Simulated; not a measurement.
# Charge state +1 of O_i (6-fold void) in HfO2 (P2_1/c)

Wanted: the geometry of O_i (6-fold void) at charge +1 in HfO2 (P2_1/c), and the states that it brings. We take a cell of 96 host atoms with 1 O put in.

Calculated with an electronic-structure code; plane-wave PAW DFT, r2SCAN; relaxation and single points of a defect supercell at fixed charge in a uniform background.

## (1) The starting structure

The cell holds 97 atoms: 32 Hf and 65 O. Its edges and angles: a = 10.229 Å, b = 10.363 Å, c = 10.593 Å, α = 90.0°, β = 99.5°, γ = 90.0°. It derives from HfO2 (space group P2_1/c). Nearest the centre at fractional (0.460, 0.238, 0.001): O97 at 0.00 Å, O57 at 1.99 Å, Hf3 at 1.99 Å, O10 at 2.02 Å, O72 at 2.02 Å, O23 at 2.09 Å, O7 at 2.22 Å, Hf61 at 2.59 Å. The cell carries charge +1.

Known beforehand: the electronic dielectric constant, principal values (4.68, 5.06, 5.10), and the static one, principal values (15.30, 19.46, 21.76), computed on the host (DFPT, PBEsol, on the r2SCAN cell), and a cell off the functional's own equilibrium shifts the ionic part.

The cell's shortest repeat is 10.2 Å.

The run is spin-polarised, with the moment locked to 1 μB.

## (2) Relaxation, r2SCAN

Each atom starts 0.05 Å or so off its site in a random direction. Forces are taken at one point at (¼, ¼, ¼). The cell holds 1 electron fewer than the neutral one, with a uniform background that keeps it neutral on the whole. The electron count is odd, so at least one spin is unpaired; this run locks the moment at 1 μB.

Contents of qp1_M1.relax/input.yaml:

```yaml
crystal:
  lattice:
    - [5.11472524, 0.0, 0.00439096]
    - [0.0, 5.18131434, 0.0]
    - [-0.8752188, 0.0, 5.22383757]
  atoms:
    - { symbol: Hf, position: [0.27617734, 0.45817284, 0.70826142] }
    - { symbol: Hf, position: [0.72382266, 0.95817284, 0.79173858] }
    - { symbol: Hf, position: [0.72382266, 0.54182716, 0.29173858] }
    - { symbol: Hf, position: [0.27617734, 0.04182716, 0.20826142] }
    - { symbol: O, position: [0.44799697, 0.74237157, 0.97842192] }
    - { symbol: O, position: [0.55200303, 0.24237157, 0.52157808] }
    - { symbol: O, position: [0.55200303, 0.25762843, 0.02157808] }
    - { symbol: O, position: [0.44799697, 0.75762843, 0.47842192] }
    - { symbol: O, position: [0.06994267, 0.33347536, 0.34426322] }
    - { symbol: O, position: [0.93005733, 0.83347536, 0.15573678] }
    - { symbol: O, position: [0.93005733, 0.66652464, 0.65573678] }
    - { symbol: O, position: [0.06994267, 0.16652464, 0.84426322] }
  supercell: [2, 2, 2]
  defects:
    - { interstitial: { symbol: O, position: [0.460359, 0.238119, 0.001468] } }
total_charge: 1
basis:
  ecutwfc: 500
  xc_grid: 2
hamiltonian:
  xc: r2scan
  pseudopotentials: { kind: paw, paw: { folder: soft_1 } }
kpoints:
  mp_grid: { grid: [1, 1, 1], shift: [0.25, 0.25, 0.25] }
magnetization:
  spin_polarized: true
  initial_magnetization: 1
  spin_locking: { lock_magnetization: hard }
scf:
  occupations: { method: fixed }
  max_iter: 60
output:
  forces: true
  charged_corrections:
    epsilon: [[5.04, 0.0, 0.14], [0.0, 5.06, 0.0], [0.14, 0.0, 4.74]]
    static_epsilon: [[21.35, 0.0, 1.58], [0.0, 19.46, 0.0], [1.58, 0.0, 15.71]]
relax:
  f_tol: 0.02
  max_steps: 80
  random_displacement: { amplitude: 0.05, seed: 2869 }
checkpoint:
  write: "../qp1_M1.relax.run"
  compress: false
  write_wavefunctions: true
  write_every: 100000
```

Started as:

```sh
$ dft run input.yaml --threads 32 --pin off --max-ram 56524MiB --backend cuda --events-out ev --progress --plain --runs-dir out --max-vram 78GiB
```

What it wrote:

```text
[... repeated set-up lines and file paths are left out, and long positions are rounded to six places ...]
Warning: This run holds its total moment fixed (magnetization.spin_locking.lock_magnetization: hard) and mixes its density by anderson or broyden (scf.mixing.algorithm, typed or taken by auto). Slabs  [...]
Engine: dft, aarch64-unknown-linux-gnu
[...]
Pseudopotential: Hf, paw, valence charge 26, recommended cutoff 500 eV (meta_gga), soft_1/Hf.paw
Pseudopotential: O, paw, valence charge 6, recommended cutoff 500 eV (meta_gga), soft_1/O.paw
Functional definition: r2SCAN
[...]
Crystal: 97 atoms, lattice volume = 1107.655 Å³
Basis set: ecut = 500 eV, 28081 PW (Γ), exchange–correlation on 150×160×160 points (8 copies of the dense FFT grid, shifted against one another)
Bands: 734, of which v1, the nominal top of the filled ones, is band 611 counted from 1 (610 counted from 0)
[...]
k-points: 1
[...]
SCF 3 converged in 9 iterations: F = -540645.629846 eV  dr2 = 4.34e-5
[...]
relax step   7: F+E_penalty+E_count = -540646.23363920 eV  Δ(F+E_penalty+E_count) = -2.029e-1 eV  max|allowed force component| = 1.274e0 eV/Å  Δτ_max = 0.0880 Å  (7 SCF iters, dr2 threshold 1.00e-4 eV [...]
[... the SCF cycles and remarks between the steps are left out from here to the last step ...]
relax step  10: F+E_penalty+E_count = -540646.47423880 eV  Δ(F+E_penalty+E_count) = -3.209e-2 eV  max|allowed force component| = 2.323e-1 eV/Å  Δτ_max = 0.0441 Å  (7 SCF iters, dr2 threshold 1.00e-4 e [...]
[...]
SCF 12 converged in 14 iterations: F = -540646.486452 eV  dr2 = 2.47e-8
[...]
relax step  13: F+E_penalty+E_count = -540646.48671637 eV  Δ(F+E_penalty+E_count) = -2.644e-4 eV  max|allowed force component| = 5.383e-2 eV/Å  Δτ_max = 0.0079 Å  (9 SCF iters, accepted)
[...]
SCF 15 converged in 10 iterations: F = -540646.487588 eV  dr2 = 9.83e-8
[...]
SCF converged after 2 iterations
[...]
```

Elapsed: 35 s, on 1 × NVIDIA GB200 with 32 threads of Arm Neoverse V2, shared host; peak memory 4.1 GiB; 1.7 min of CPU time.

The steps of the relaxation:

| step | energy less that of the first step (eV) | largest force component (eV/Å) |
| --- | --- | --- |
| 1 | 0.0000 | 2.8618 |
| 2 | -3.2929 | 1.9513 |
| 3 | -4.2388 | 0.6300 |
| 4 | -4.3871 | 0.3945 |
| 5 | -4.4967 | 0.7946 |
| 6 | -4.6397 | 1.2278 |
| 7 | -4.8426 | 1.2743 |
| 8 | -5.0016 | 0.6596 |
| 9 | -5.0511 | 1.3310 |
| 10 | -5.0832 | 0.2323 |
| 11 | -4.9093 | 0.8990 |
| 12 | -5.0954 | 0.0541 |
| 13 | -5.0957 | 0.0538 |
| 14 | -5.0948 | 0.0825 |
| 15 | -5.0966 | 0.0104 |

Relaxation steps 11, 14 were tried and not accepted.

The atoms that moved most (Å, from the sites as typed, ahead of the random displacement, the mean shift of all atoms taken out):

| atom | dx | dy | dz | length |
| --- | --- | --- | --- | --- |
| O97 | 0.321 | 0.545 | 0.288 | 0.695 |
| O57 | -0.129 | -0.208 | 0.154 | 0.289 |
| O23 | 0.057 | 0.157 | -0.124 | 0.208 |
| Hf76 | 0.170 | 0.087 | 0.010 | 0.191 |
| Hf3 | -0.118 | -0.134 | 0.065 | 0.190 |
| O10 | 0.122 | -0.042 | 0.014 | 0.130 |
| Hf14 | -0.040 | 0.075 | -0.089 | 0.123 |
| O81 | -0.011 | -0.093 | 0.026 | 0.097 |

The largest force component ends at 0.0104 eV/Å, within the tolerance of 0.02 eV/Å. The energy fell by 5.10 eV, counted from the randomly displaced start.

Neighbours of O97 at the end:

| atom | distance (Å) |
| --- | --- |
| O10 | 1.398 |
| Hf3 | 2.156 |
| O57 | 2.225 |
| O23 | 2.306 |
| O72 | 2.484 |
| Hf61 | 2.566 |
| O65 | 2.642 |
| Hf14 | 2.775 |
| O17 | 2.783 |

Among the atoms that came to bonding distance: O10–O97 1.40 Å (from 2.02).

## (3) Single point on the relaxed structure

Defect states can disperse in a cell of this size, so the energy is taken again at a 2×2×2 shifted mesh, on the relaxed structure. This run also reports how far each state near the gap is spread, and the spin density at the nuclei.

The sampling is now a 2×2×2 shifted mesh.

Contents of qp1_M1.point/input.yaml:

```yaml
crystal:
  checkpoint: "../qp1_M1.relax.run"
  host: checkpoint
total_charge: 1
basis:
  ecutwfc: 500
  xc_grid: 2
hamiltonian:
  xc: r2scan
  pseudopotentials: { kind: paw, paw: { folder: soft_1 } }
kpoints:
  mp_grid: { grid: [2, 2, 2], shift: [0.5, 0.5, 0.5] }
magnetization:
  spin_polarized: true
  initial_magnetization: 1
  spin_locking: { lock_magnetization: hard }
scf:
  occupations: { method: fermi_dirac, width: 0.01 }
  max_iter: 60
output:
  forces: true
  eigenvalues: true
  charged_corrections:
    epsilon: [[5.04, 0.0, 0.14], [0.0, 5.06, 0.0], [0.14, 0.0, 4.74]]
    static_epsilon: [[21.35, 0.0, 1.58], [0.0, 19.46, 0.0], [1.58, 0.0, 15.71]]
    defect_position: [0.460359, 0.238119, 0.001468]
  eigenstates: { localisation: true }
  populations: true
  efg: {}
checkpoint:
  read: "../qp1_M1.relax.run"
  write: "../qp1_M1.point.run"
  compress: false
  write_wavefunctions: false
  write_every: 100000
```

What it wrote:

```text
[...]
crystal.checkpoint: the structure is that of <dir>, a `relax` run, at its step 15: its result, under r2scan at a charge of 1 e; 97 atoms read, 0 with a starting moment; crystal.structure_sha256 for th [...]
Hf: output.efg is read without spin–orbit coupling, which moves field gradients at and beside such atoms by some per cent and up to a factor of two; PAW files take it under magnetization.noncollinear  [...]
[...]
Crystal: 97 atoms, lattice volume = 1107.655 Å³
Basis set: ecut = 500 eV, 28081 PW (Γ), exchange–correlation on 150×160×160 points (8 copies of the dense FFT grid, shifted against one another)
[...]
k-points: 4 of 8 (time reversal used)
[...]
SCF iter   1: F=—  HF=-540646.474595 eV  |F-HF|=—  |Δ(HF+E_count)|=         —  Δρ=7.06e-5 (↑1.80e-5 ↓7.06e-5)  dr2=6.62e-5  dr2_τ=1.26e-6  dr2_m=1.24e-5  M=1.000 μB ∫|m|=1.184 μB  β_m=1.20  ethr=3.22e [...]
[...]
SCF 1 converged in 7 iterations: F = -540646.481252 eV  dr2 = 3.37e-8
[...]
SCF converged after 7 iterations
[...]
--- Löwdin populations: 97 sites ---
[...]
spilling = 0.002676 (of n_electrons = 1221.000000)
[...]
```

The job ended after 16 s (1 × NVIDIA GB200 with 32 threads; peak memory 5.4 GiB; 4.2 min of CPU time).

Under r2SCAN at a 2×2×2 shifted mesh the largest force component on this structure is 0.01 eV/Å.

States next to the filling edge at the first k-point, on the run's own zero (eigenstates.tsv). The participation number counts the atoms that a state is spread over, of 97; bands count from 0.

| spin | band | energy (eV) | occupation | participation | largest share on | share |
| --- | --- | --- | --- | --- | --- | --- |
| down | 604 | 12.212 | 1.00 | 36.2 | O72 | 0.06 |
| down | 605 | 12.262 | 1.00 | 35.4 | O23 | 0.07 |
| down | 606 | 12.312 | 1.00 | 59.7 | O12 | 0.03 |
| down | 607 | 12.345 | 1.00 | 38.9 | O9 | 0.04 |
| down | 608 | 12.559 | 1.00 | 30.0 | O22 | 0.06 |
| down | 609 | 12.583 | 1.00 | 32.5 | O24 | 0.05 |
| down | 610 | 13.895 | 0.00 | 4.0 | O97 | 0.42 |
| down | 611 | 17.425 | 0.00 | 45.9 | Hf76 | 0.08 |
| down | 612 | 17.550 | 0.00 | 59.9 | Hf87 | 0.03 |
| down | 613 | 17.656 | 0.00 | 66.8 | Hf27 | 0.03 |
| down | 614 | 17.745 | 0.00 | 42.3 | Hf76 | 0.08 |
| up | 605 | 12.223 | 1.00 | 43.3 | O69 | 0.06 |
| up | 606 | 12.303 | 1.00 | 58.9 | O95 | 0.03 |
| up | 607 | 12.327 | 1.00 | 35.7 | O9 | 0.06 |
| up | 608 | 12.477 | 1.00 | 19.0 | O96 | 0.09 |
| up | 609 | 12.564 | 1.00 | 32.5 | O57 | 0.06 |
| up | 610 | 12.594 | 1.00 | 32.8 | O57 | 0.07 |
| up | 611 | 17.392 | 0.00 | 35.5 | Hf76 | 0.10 |
| up | 612 | 17.546 | 0.00 | 59.4 | Hf87 | 0.04 |
| up | 613 | 17.653 | 0.00 | 66.6 | Hf27 | 0.03 |
| up | 614 | 17.702 | 0.00 | 38.8 | O97 | 0.07 |
| up | 615 | 17.801 | 0.00 | 63.1 | Hf73 | 0.04 |

Under r2SCAN at the first k-point of a 2×2×2 shifted mesh, the highest filled state is spin up, spread over 33 of 97 atoms, and the lowest empty one, 1.30 eV above it, is spin down, spread over 4 of 97 atoms.

The largest moments in the atoms' spheres: O97 0.36, O57 0.21, O23 0.12, O10 0.09, O60 0.02, O11 0.01 μB.

Isotropic hyperfine couplings from the contact spin densities (Fermi contact term with core polarisation, no dipolar part), the largest:

| atom | isotope | distance from the centre (Å) | contact spin density (e/Å³) | A (MHz) |
| --- | --- | --- | --- | --- |
| O97 | 17O | 0.69 | 0.587 | -52.7 |
| O57 | 17O | 2.18 | 0.393 | -35.3 |
| O23 | 17O | 2.28 | 0.261 | -23.4 |
| O10 | 17O | 1.98 | 0.217 | -19.5 |
| Hf3 | 177Hf | 2.10 | -0.575 | -15.5 |
| Hf52 | 177Hf | 3.02 | -0.244 | -6.6 |
| Hf49 | 177Hf | 3.90 | -0.214 | -5.7 |
| Hf14 | 177Hf | 2.96 | 0.200 | 5.4 |
| Hf61 | 177Hf | 2.54 | -0.169 | -4.5 |
| O60 | 17O | 4.72 | 0.0492 | -4.4 |

From the caveats of place-levels on the r2SCAN run of this state at a 2×2×2 shifted mesh, each cut to its opening words:

- charge +1 (1 μB): its displacements don't fall off away from the defect: farther atoms stand 0.019 Å off the host's places
- charge +1 (1 μB): flagged: stability check not made

## (4) What came out

```json
{"charge": "+1", "total moment": "1.00 μB, locked in the input", "energy gained in the first finished relaxation of this state as set up": "5.10 eV, from the start as set up", "largest displacement from the places given at the start": "0.69 Å", "neighbours of O97": "O 1.40, Hf 2.16, O 2.22, O 2.31, O 2.48, Hf 2.57 Å", "correction by place-levels, image charge and alignment (r2SCAN)": "0.17 eV", "highest filled state at the first k-point": "spin up, spread over 33 of 97 atoms", "lowest empty state at the first k-point": "1.30 eV above it, spin down, spread over 4 of 97 atoms", "largest moment in an atom's sphere": "0.36 μB on O97", "largest contact hyperfine coupling": "-53 MHz (17O, O97)"}
```

At charge +1 the cell relaxes by 5.10 eV from its start (a figure that depends in part on that start) in its first finished relaxation; after the last one (r2SCAN) atoms stand up to 0.69 Å from the places given at the start; at the first k-point the highest filled state is spread over 33 of 97 atoms and the lowest empty one lies 1.30 eV above it. place-levels (r2SCAN) holds charge +1 at 1 μB, and puts (+1/0) at 0.36 eV above the valence top, with a gap of 4.60 eV. The energy fell by 5.097 eV from the randomly displaced start; against the sites as typed, O97 ends farthest off, by 0.69 Å, once the mean shift is taken out. O97 ends 0.69 Å from where it was put, so the defect's name tells the start alone. Against a neutral run at the same places, place-levels reads the difference in charge as narrow (1.21 Å where it is widest against the cell, wide from 1.81 Å); the carrier so read can be that of either run. Limits: r2SCAN makes the gap too small and tends to spread out bound carriers; spin–orbit coupling, which can matter with heavy atoms, is left out.

[Logs are printed without paths, hosts, clocks, repeated set-up lines and the standing remarks that a program may print on its own settings, such as how far it seeks lower states.]

[Hosts, paths, dates, database ids (printed as entryN), source tags and the programs' standing remarks are cut or masked in the printed files.]

[A defect's name tells the site on which it was built; relaxed atoms can leave that site.]

[For some hosts the program warned that the k-mesh of the response run may be too coarse for force constants and the static dielectric constant; such warnings are not shown here.]
